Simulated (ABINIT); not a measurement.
Related calculations, starting from CdS (Hawleyite).

```
Cd S
1.0
     0.00000    2.91650    2.91650
     2.91650    0.00000    2.91650
     2.91650    2.91650    0.00000
Cd S
1 1
Direct
  0.00000 0.00000 0.00000
  0.25000 0.25000 0.25000
```

The cell and positions come from the Crystallography Open Database and are kept as given unless a step says otherwise.

G0W0 on PBE (4×4×4 mesh, Godby-Needs plasmon pole), bands and screening cutoff raised together. Program: ABINIT 10.8.3.

```
                             run  1000 / bands  G0W0 gap (eV)
422 bands, screening to 466.9 eV          2.37          2.193
289 bands, screening to 359.2 eV          3.46          2.170
130 bands, screening to 203.5 eV         7.692          2.092
 87 bands, screening to 149.7 eV         11.49          2.044
```

Fit the values against 1000 / bands by a straight line and predict the withheld run, 192 bands, screening to 269.4 eV (1000 / bands = 5.208). How good is the prediction?

Least squares: the means are x = 6.254 and y = 2.125 eV; Σ(x − x̄)(y − ȳ) = -0.8618 and Σ(x − x̄)² = 52.42, so the slope is -0.01644.

G0W0: 2.228 −0.01644 x eV, with an r.m.s. residual of 0.006 eV. It predicts 2.142 eV; the run gave 2.136 eV, a miss of −0.006 eV, 4 % of the range of the series. The prediction is good.

With all rows in place the slope between neighbours lies between -0.02109 and -0.01263, so the series is no line and its intercept is not to be trusted; the two rows nearest to it give 2.243 eV.

Limits: not at the basis limit; no spin-orbit coupling; coarse k mesh.

Measured cost of this study's runs, whether or not they are used above (ABINIT, PBE, CdS, 2 atoms, cutoff 47 Ha), all on 4 MPI ranks of Arm Neoverse V1, shared host:

| run | k-mesh | bands | screening cutoff | frequencies | wall time |
| --- | --- | --- | --- | --- | --- |
| SCF | 6×6×6 | – | – | – | 22 s |
| states at fixed density | 4×4×4 | 667 | – | – | 16 min |
| screening | 4×4×4 | 87 | 5.5 Ha | plasmon pole | 43 s |
| G0W0 self-energy | 4×4×4 | 87 | 5.5 Ha | plasmon pole | 12 s |
| screening | 4×4×4 | 130 | 7.5 Ha | plasmon pole | 83 s |
| G0W0 self-energy | 4×4×4 | 130 | 7.5 Ha | plasmon pole | 36 s |
| screening | 4×4×4 | 192 | 9.9 Ha | plasmon pole | 3 min |
| G0W0 self-energy | 4×4×4 | 192 | 9.9 Ha | plasmon pole | 1.9 min |
| screening | 4×4×4 | 289 | 13.2 Ha | plasmon pole | 7.8 min |
| G0W0 self-energy | 4×4×4 | 289 | 13.2 Ha | plasmon pole | 5.5 min |
| screening | 4×4×4 | 422 | 17.2 Ha | plasmon pole | 21 min |
| G0W0 self-energy | 4×4×4 | 422 | 17.2 Ha | plasmon pole | 18 min |

Each time is that of one step. Some steps read the files of earlier runs, which need not all be listed here.

[Paths, hosts, dates, memory and timing lines, banners, echoed tables and standing remarks are left out of the program output.]

[Logs are printed without paths, hosts, clocks, repeated set-up lines and the standing remarks that a program may print on its own settings, such as how far it seeks lower states.]

[Runs of the session that timed out or met a known fault of the program may be left out.]

[Hosts, paths, dates, database ids (printed as entryN), source tags and the programs' standing remarks are cut or masked in the printed files.]

[G0W0 gaps are taken among the corrected bands and points alone; a level outside them can change the order at an edge.]

[Where the unnamed code stands beside ABINIT at settings called matched, ABINIT's density can come from a denser mesh and the files from another edition; pairs whose starting gaps differed by over 0.03 eV were left out, so agreement reads better than it is.]
